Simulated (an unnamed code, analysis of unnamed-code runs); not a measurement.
### Migration in YScO3 (Pnma): V_O hop (2.8 Å), charge +2

The cell holds 39 atoms: 8 Y, 8 Sc and 23 O. Its edges and angles: a = 9.434 Å, b = 7.769 Å, c = 9.607 Å, α = 64.8°, β = 48.2°, γ = 67.1°. It derives from YScO3 (space group Pnma). Nearest the centre at fractional (0.438, 0.972, 0.903): O18 at 1.42 Å, Sc16 at 1.58 Å, Y4 at 2.04 Å, O20 at 2.18 Å, O23 at 2.30 Å, O30 at 2.42 Å, Y7 at 2.69 Å, Sc9 at 2.72 Å. The cell carries charge +2.

- method: plane-wave PAW DFT, LDA; relaxation of all atoms of a defect supercell at fixed charge in a uniform background (and 3 further levels or steps)
- program: the unnamed code and analysis of the unnamed code runs 0.2.0
- settings of one run: cutoff 420 eV, 1×1×1 k-mesh, hop length ideal 2.84365 Å
- cost: 7 runs, 9.1 min in all on 4 threads of Arm Neoverse V1, shared host (the runs of this entry)
- notes: The cell carries charge +2 in a uniform background. One k-point samples the zone, so gaps and level spacings can miss the band edges. Limits: sampling at the zone centre alone can move energies of charged and open-shell states by tenths of an eV or more in cells of this size; periodic copies of the defect are only 7.8 Å apart.
- barrier forward: 0.73 eV
- barrier backward: 0.51 eV
- end less start: 0.22 eV
- hop length: 2.72 Å
- band iterations, as the log counts them: 26
- barrier from single points, LDA, denser k-mesh: 0.49 eV

The top of the band lies 0.73 eV above the start and 0.51 eV above the end. On the mesh of more k-points the top lies 0.49 eV above the start and 0.42 eV above the end, so the band's own sampling is not converged.

[Hosts, paths, dates, database ids (printed as entryN), source tags and the programs' standing remarks are cut or masked in the printed files.]
